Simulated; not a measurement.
# Calculated records

```
! title: NaCl (Pm-3m): from the cell to its phonons
! method: DFT PBEsol, scalar-relativistic, plane waves, PAW; PAW set soft_1
! program: unnamed code
! settings of one run: cutoff 420 eV, 8×8×8 k-mesh, 4×4×4 q-mesh, fixed occupations, PAW set soft 1
! cost: 3 runs, 62 s in all on 4 threads of Arm Neoverse V2, shared host (the runs of this entry)
! notes: The program’s warnings: vibrations at or below zero. The PAW files were made for PBE and serve the other functionals too. With the macroscopic field of the longitudinal modes the top of the zone-centre spectrum lies at 229 cm⁻¹, against 98 cm⁻¹ without it. These are harmonic frequencies at zero temperature: anharmonic shifts, linewidths and thermal expansion are left out.
! space group (within 0.01 Å): Pm-3m
! volume per atom: 20.5 Å³
! gap on the k-mesh: 4.00 eV
! highest optical mode at the zone centre (no LO-TO term): 97.8 cm⁻¹
! top of the zone-centre spectrum with the field: 229 cm⁻¹
! lowest optical zone-centre mode: 97.8 cm⁻¹
! mean high-frequency dielectric constant: 2.79
! mean static dielectric constant: 15.3
! largest Born charge (third of the trace): 1.18 e
! lowest mode on the q mesh (acoustic modes at Γ apart): -73.5 cm⁻¹
! highest frequency on the path or at a solved wavevector: 230 cm⁻¹
! imaginary modes on the 4×4×4 q mesh: yes
CELL_PARAMETERS angstrom
3.44730 0.00000 0.00000
0.00000 3.44730 0.00000
0.00000 0.00000 3.44730
ATOMIC_POSITIONS crystal
Na 0.00000 0.00000 0.00000
Cl 0.50000 0.50000 0.50000
```

[Logs are printed without paths, hosts, clocks, repeated set-up lines and the standing remarks that a program may print on its own settings, such as how far it seeks lower states.]

[Hosts, paths, dates, database ids (printed as entryN), source tags and the programs' standing remarks are cut or masked in the printed files.]
